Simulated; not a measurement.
# Bands by layer and vacuum level of the (111) face of PbO2 (18-atom slab)

Wanted: the bands by layer, the work function or ionisation potential, and valence spectra of the (111) face of PbO2 (18-atom slab). Spin–orbit coupling is left out of the bands unless a step names it.

Main program and level: unnamed code; DFT, LDA, plane-wave PAW, default files, scalar-relativistic.

Most raw output is cut from this account.

### 1. The structure

The structure is cubic, space group Fm-3m (No. 225). The conventional cell has a = 5.404 Å, b = 5.404 Å, c = 5.404 Å, α = 90.00°, β = 90.00°, γ = 90.00°. Pb has 8 O at 2.34 Å nearest. O has 4 Pb at 2.34 Å nearest. Farther neighbours and most contacts between anions are not listed.

Coordinates:

```cif
data_structure
_symmetry_space_group_name_H-M 'Fm-3m'
_symmetry_Int_Tables_number 225
_cell_length_a 5.4040
_cell_length_b 5.4040
_cell_length_c 5.4040
_cell_angle_alpha 90.000
_cell_angle_beta 90.000
_cell_angle_gamma 90.000
_cell_volume 157.81
loop_
_atom_site_label
_atom_site_type_symbol
_atom_site_symmetry_multiplicity
_atom_site_Wyckoff_symbol
_atom_site_fract_x
_atom_site_fract_y
_atom_site_fract_z
_atom_site_occupancy
Pb1 Pb 4 a 0.00000 0.00000 0.00000 1
O1 O 8 c 0.25000 0.25000 0.75000 1
```

### 2. The crystal that the slab is cut from

The crystal itself, as given and without relaxation, is the reference for what the surface changes.

The input, input.yaml:

```yaml
crystal:
  lattice:
    - [0.0, 2.701992, 2.701992]
    - [2.701992, 0.0, 2.701992]
    - [2.701992, 2.701992, 0.0]
  atoms:
    - { symbol: Pb, position: [0.0, 0.0, 0.0] }
    - { symbol: O, position: [0.75, 0.75, 0.75] }
    - { symbol: O, position: [0.25, 0.25, 0.25] }
kpoints:
  mp_grid: { grid: [12, 12, 12] }
scf:
  occupations: { method: fermi_dirac, width: 0.05 }
  n_extra_bands: 12
hamiltonian:
  xc: lda
  pseudopotentials: { kind: paw }
output:
  forces: true
  stress: true
  dos:
    projected: true
    de: 0.05
    e_range: [-30, 12]
    nscf_kmesh: { grid: [18, 18, 18] }
```

The run is started by

```console
dft run input.yaml --threads 4 --pin off --max-ram 14336MiB --backend cpu --events-out ev --progress --plain --runs-dir out
```

Run time: 3.6 s. Hardware: 4 threads of Arm Neoverse V1, shared host; peak memory 0.36 GiB; 12 s of CPU time.

This step gave:

| Property | Result |
| --- | --- |
| free energy | -12710.0901 eV |
| energy at zero smearing | -12710.0876 eV |
| smearing term TS | 0.004982 eV |
| Fermi energy | 9.257 eV |
| symmetry operations | 48 |
| pressure | -10.16 GPa |
| zero of energy | Fermi level |
| share of occupied states in no projected shell | 0.004 of the occupied states in the window |
| DOS at the Fermi level | 0.2926 states/eV/cell |

The DOS has structure finer than the step of the table below, so its rows give means over 2 eV, whole bins alone (the curve runs from -19.8 to 11.9 eV). Peaks (eV: height): total -17.4: 6.72, -17.1: 5.69, -15.4: 28.0, -14.1: 5.63; O 2p -3.0: 2.49, -0.5: 4.37, 2.1: 1.99; Pb 6s -17.6: 0.198, -8.2: 0.704, 2.1: 1.30; Pb 6p 6.2: 0.835, 8.9: 2.39, 9.7: 1.49, 10.6: 0.829; O 2s -17.4: 3.87, -17.1: 3.43, -14.1: 2.02.

DOS against E, zero at the Fermi level; means over each step; values in states/eV/cell:

```
E (eV)  total     O 2p    Pb 6s    Pb 6p     O 2s    Pb 5d
   -18   1.50  0.00747   0.0576    0.150    0.903    0.378
   -16   4.13   0.0487  0.00358   0.0570    0.328     3.69
   -14   1.37   0.0129  0.00997   0.0318    0.442    0.872
   -12      0        0        0        0        0        0
   -10      0        0        0        0        0        0
    -8  0.594    0.240    0.327   8.4e-4   0.0231  0.00255
    -6  0.355    0.132    0.182   6.5e-4   0.0381   5.9e-4
    -4   1.62     1.23   0.0275    0.292   0.0435   0.0151
    -2   1.88     1.65  0.00562    0.148   0.0318   0.0231
     0   1.63     1.56   0.0191   0.0108  0.00790   0.0150
     2  0.919    0.549    0.336  0.00204   0.0109   9.9e-4
     4      0        0        0        0        0        0
     6  0.665   0.0772   0.0175    0.439   0.0813   6.9e-4
     8   1.30    0.190  0.00255    0.921   0.0588   8.7e-4
    10   1.43    0.189  0.00377    0.820   0.0120   2.1e-4
```

The spectra weight each projected shell by its atomic cross section (Dirac–Hartree–Slater) and angular factor, for linear light with the analyser at 10° from the polarisation. Broadening, on top of any smearing of the DOS itself: a Gaussian of 0.35 eV and a Lorentzian of 0.05 eV plus 0.05 times the binding energy (full widths), Fermi edge at 300 K. Curves are cut 10 eV under the photon energy, above any shell that the free atom's threshold puts out of reach, or at the lower edge of the window: 11.2 eV at 21.2 eV, 19.8 eV at 40.8 eV, 19.8 eV at 1486.7 eV, 19.8 eV at 5950 eV and 19.8 eV at 9251.7 eV. Dipole terms alone, which is rough above 3 keV; no background, satellites or final-state effects.

Share of each shell in the spectrum's area (%), by photon energy:

```
shell  21.2 eV  40.8 eV  1486.7 eV  5950 eV  9251.7 eV
Pb 6s      1.3      0.0        1.7      4.1        6.6
Pb 6p      5.1      0.6        1.0      2.3        3.2
Pb 5d      0.0     56.5       85.9     88.7       85.4
 O 2s      0.0      4.6       10.4      4.9        4.7
 O 2p     93.6     38.2        1.0      0.1        0.1
```

At this lattice the functional leaves a pressure of -10.2 GPa, which narrows the bands against the functional's own equilibrium. At the Fermi level the DOS is 0.29 states/eV a cell, and on the broadened curves O 2p holds 93 % of the total there.

### 3. Relaxing the atoms

System of this step: PbO2. The cell holds 18 atoms: 12 O and 6 Pb. Cell: a = 3.821 Å, b = 3.821 Å, c = 31.160 Å, α = 90.0°, β = 90.0°, γ = 60.0°. It derives from PbO2. How the cell was made: stoichiometric; both faces alike. Regions: L1, 1 atom (1 O); L2, 1 atom (1 Pb); L3, 1 atom (1 O); mid, 2 atoms (2 O); rest, 13 atoms (8 O and 5 Pb). Vacuum lies along c.

The cut or typed positions aren't at rest, and spectra shift with geometry, so the relaxation comes first. 6 atoms are held to stand for the bulk.

The input, input.yaml:

```yaml
crystal:
  lattice:
    - [3.8211937318, 0.0, 0.0]
    - [1.9105968659, 3.3092508445, 0.0]
    - [0.0, 0.0, 31.159953894]
  atoms:
    - { symbol: O, position: [0.666666667, 0.666666667, 0.775352684] }
    - { symbol: Pb, position: [0.0, 0.0, 0.750320622] }
    - { symbol: O, position: [0.333333333, 0.333333333, 0.72528856] }
    - { symbol: O, position: [0.0, 0.0, 0.675224435] }
    - { symbol: Pb, position: [0.333333333, 0.333333333, 0.650192373] }
    - { symbol: O, position: [0.666666667, 0.666666667, 0.625160311] }
    - { symbol: O, position: [0.333333333, 0.333333333, 0.575096187] }
    - { symbol: Pb, position: [0.666666667, 0.666666667, 0.550064124] }
    - { symbol: O, position: [0.0, 0.0, 0.525032062] }
    - { symbol: O, position: [0.666666667, 0.666666667, 0.474967938] }
    - { symbol: Pb, position: [0.0, 0.0, 0.449935876] }
    - { symbol: O, position: [0.333333333, 0.333333333, 0.424903813] }
    - { symbol: O, position: [0.0, 0.0, 0.374839689] }
    - { symbol: Pb, position: [0.333333333, 0.333333333, 0.349807627] }
    - { symbol: O, position: [0.666666667, 0.666666667, 0.324775565] }
    - { symbol: O, position: [0.333333333, 0.333333333, 0.27471144] }
    - { symbol: Pb, position: [0.666666667, 0.666666667, 0.249679378] }
    - { symbol: O, position: [0.0, 1.0, 0.224647316] }
kpoints:
  mp_grid: { grid: [12, 12, 1] }
scf:
  occupations: { method: fermi_dirac, width: 0.05 }
  n_extra_bands: 14
hamiltonian:
  xc: lda
  pseudopotentials: { kind: paw }
output:
  forces: true
  write_potential: true
  volumetric_format: []
relax:
  f_tol: 0.03
  max_steps: 45
  constraints: [{ sites: [6, 7, 8, 9, 10, 11] }]
```

The job ended after 59 s (4 threads; peak memory 1.3 GiB; 3.9 min of CPU time).

Step by step:

```
step  energy less that of the first step (eV)  largest force component (eV/Å)
   1                                   0.0000                          0.6572
   2                                  -0.1990                          0.3754
   3                                  -0.2845                          0.1438
   4                                  -0.2882                          0.0221
   5                                  -0.2882                          0.0217
```

The run keeps the 12 symmetry operations that it works with, so distortions that break them were not tested.

The atoms that moved most (Å):

```
atom     dx     dy      dz  length
 O18  0.000  0.000   0.352   0.352
  O1  0.000  0.000  -0.352   0.352
Pb17  0.000  0.000   0.324   0.324
 Pb2  0.000  0.000  -0.324   0.324
  O3  0.000  0.000  -0.261   0.261
 O16  0.000  0.000   0.261   0.261
 O15  0.000  0.000   0.210   0.210
  O4  0.000  0.000  -0.210   0.210
```

Numbers from this step:

```yaml
free_energy: -76259.4468 eV
energy_at_zero_smearing: -76259.4296 eV
smearing_term_ts: 0.03442 eV
fermi_energy: 2.731 eV
symmetry_operations: 12
work_function_upper_face: 7.039 eV
work_function_lower_face: 7.039 eV
```

The relaxation ends 16 meV an atom lower, with a largest force component of 0.022 eV/Å on the free atoms.

### 4. Bands by layer

This is the main run. States are solved along the surface zone's path and weighed by where they lie along the normal, since photoemission sees the top layers.

The input, input.yaml:

```yaml
crystal:
  lattice:
    - [3.8211937318, 0.0, 0.0]
    - [1.9105968659, 3.3092508445, 0.0]
    - [0.0, 0.0, 31.159953894]
  atoms:
    - { symbol: O, position: [0.6666666667, 0.6666666667, 0.7640619279] }
    - { symbol: Pb, position: [0.0, 0.0, 0.7399158703] }
    - { symbol: O, position: [0.3333333333, 0.3333333333, 0.7169124006] }
    - { symbol: O, position: [0.0, 0.0, 0.6684828679] }
    - { symbol: Pb, position: [0.3333333333, 0.3333333333, 0.645610458] }
    - { symbol: O, position: [0.6666666667, 0.6666666667, 0.6219879302] }
    - { symbol: O, position: [0.3333333333, 0.3333333333, 0.575096187] }
    - { symbol: Pb, position: [0.6666666667, 0.6666666667, 0.550064124] }
    - { symbol: O, position: [0.0, 0.0, 0.525032062] }
    - { symbol: O, position: [0.6666666667, 0.6666666667, 0.474967938] }
    - { symbol: Pb, position: [0.0, 0.0, 0.449935876] }
    - { symbol: O, position: [0.3333333333, 0.3333333333, 0.424903813] }
    - { symbol: O, position: [0.0, 0.0, 0.3780120698] }
    - { symbol: Pb, position: [0.3333333333, 0.3333333333, 0.354389542] }
    - { symbol: O, position: [0.6666666667, 0.6666666667, 0.3315171321] }
    - { symbol: O, position: [0.3333333333, 0.3333333333, 0.2830875994] }
    - { symbol: Pb, position: [0.6666666667, 0.6666666667, 0.2600841297] }
    - { symbol: O, position: [0.0, 1.0, 0.2359380721] }
kpoints:
  mp_grid: { grid: [12, 12, 1] }
scf:
  occupations: { method: fermi_dirac, width: 0.05 }
  n_extra_bands: 14
hamiltonian:
  xc: lda
  pseudopotentials: { kind: paw }
output:
  forces: true
  write_potential: true
  volumetric_format: []
  dos:
    projected:
      site_lists:
        layer_1: [0]
        layer_2: [1]
        layer_3: [2]
        middle: [8, 9]
        other_layers: [3, 4, 5, 6, 7, 10, 11, 12, 13, 14, 15, 16, 17]
    de: 0.05
    e_range: [-30, 12]
    method: { smearing: { sigma: 0.15, scheme: gaussian } }
  eigenstates:
    kpoints:
      - [-0.33333333, 0.33333333, 0.0]
      - [-0.375, 0.3125, 0.0]
      - [-0.41666667, 0.29166667, 0.0]
      - [-0.45833333, 0.27083333, 0.0]
      - [0.5, 0.25, 0.0]
      - [0.45833333, 0.22916667, 0.0]
      # [... 30 more points ...]
      - [-0.375, 0.25, 0.0]
      - [-0.35416667, 0.29166667, 0.0]
    e_range: [-8.0, 4.0]
    unfold:
      supercell_matrix: [[1, 0, 0], [0, 1, 0], [0, 0, 1]]
      layers:
        axis: 3
        edges: [0.107568, 0.307303, 0.428634, 0.571366, 0.692696, 0.892431]
```

Run time: 45 s. Hardware: 4 threads; peak memory 1.6 GiB; 2.9 min of CPU time.

This step gave:

```
share of occupied states in no projected shell : 0.0043 of the occupied states in the window
DOS at the Fermi level                         : 4.577 states/eV/cell
```

A(k,E), total over k along the path and E. Zero: Fermi level.

Ten even steps from '_' (0.1 eV⁻¹) to '@' (20.7 eV⁻¹), each cell a mean:
```
--::::::..............................................::::--
......::--::..______________________....::::::::::::::......
__________..::..____________________..::..__________________
______________....________________....______________________
________________....__________....__________________________
::::::::....______....________..________....::::::::::::::::
##******++++++==--..............::==++******++++++++++++**##
..::::::----====++++++==--==++++++++++====--------====--::..
____..::::----====++**%%@@%%**++==------::::::::::......____
::::::::::::::::::::------------::..........____..__......::
::::::..........::--====++++====--::::..........__....::::::
::::--::::::::------==++**++====--------::::....::::--::::::
..::..::::----======----::------::::::::::::::::::::::::....
....::::--::::....::::........::----::::::::::::::::::::::..
::--::::............__________..__..::--::::::::::::::::::::
::::..........__..______________..______..::::::::::::::::::
__________________________________..________________________
____________________________________..______________________
____________..________________________..____________________
__________..__________......____________......______________
______......______..__________..______________........______
__..::....____..__________________..______............::..__
```
Columns: k along the path (Å⁻¹) from 0 to 2.59; rows upwards: E (eV) from -7.7 to 2.55.

A(k,E), top over k along the path and E. Zero: Fermi level.

Ten even steps from '_' (0.01 eV⁻¹) to '@' (4.14 eV⁻¹), each cell a mean:
```
::::....__________________________________________......::::
::::::----::____________________________::------------::::::
__________::--..____________________::--..__________________
______________::::______________..::..______________________
________________....__________..::__________________________
----::::....______....______..::________....::::::::::------
++++++++++++++==--::::::::::::::::==++******++++++++====++++
......::::::--==++++++==--==++++**++====--------------::....
____....::::::----==**%%@@%%**==--::::..................____
::::::::::..::::..::----------::......________________....::
::::............::----------------::....____________..::::::
::::::::..::::::--::------------------::............::::::::
..::::::::::::::::::::::....::::::::::------------::::::....
......::::::............__............::::::::::::::::::::..
::::..........________________..____......................::
________________________________..__________............____
____________________..______________________________________
____________________________________________________________
__________________________________..__..____________________
__________....________________________......________________
______........__________________________............________
__..::....______________________________..............::..__
```
Columns: k along the path (Å⁻¹) from 0 to 2.59; rows upwards: E (eV) from -7.7 to 2.55.

A(k,E), middle over k along the path and E. Zero: Fermi level.

Ten even steps from '_' (0.03 eV⁻¹) to '@' (4.24 eV⁻¹), each cell a mean:
```
====--::......................................::::::::--====
....::--====::..__________________....::--------------::::..
__________..::......................::::....________________
______________....______________......______________________
__________________....________....__________________________
............____________________________............::......
%%####**++====--::....______......--==++**++****++++++**##%%
----------======++++==--::--==++****++++==========++**++----
____..::--====++++**##%%@@@@##**++++====----------::......__
--::::::::::--------====----====--......................::--
::::::::::::....::--++**####++====--::..............::::--::
::::----::::--======++##%%##**++==------------::------::::::
::::::::::----++++++++==----========--::::::::..::::::::::::
::::::--====--::::::::......::------------------------::::::
::--==--::..........__________....::--------------::::::--::
==--::........__..______________..______::----------------==
______..______..____..____________..________________________
____________..________......________..______________________
__________..______..______________..__....__________________
________......________......______......__........__________
______........____......____....______......____......______
__..::::..____....______________....____..............::..__
```
Columns: k along the path (Å⁻¹) from 0 to 2.59; rows upwards: E (eV) from -7.7 to 2.55.

[end of part 1 of 2]

[Logs are printed without paths, hosts, clocks, repeated set-up lines and the standing remarks that a program may print on its own settings, such as how far it seeks lower states.]

[Hosts, paths, dates, database ids (printed as entryN), source tags and the programs' standing remarks are cut or masked in the printed files.]

[Maps of the electrostatic potential energy from the program leave out the sawtooth potential of an applied field or a dipole correction, so their vacuum need not be flat; work functions include it.]
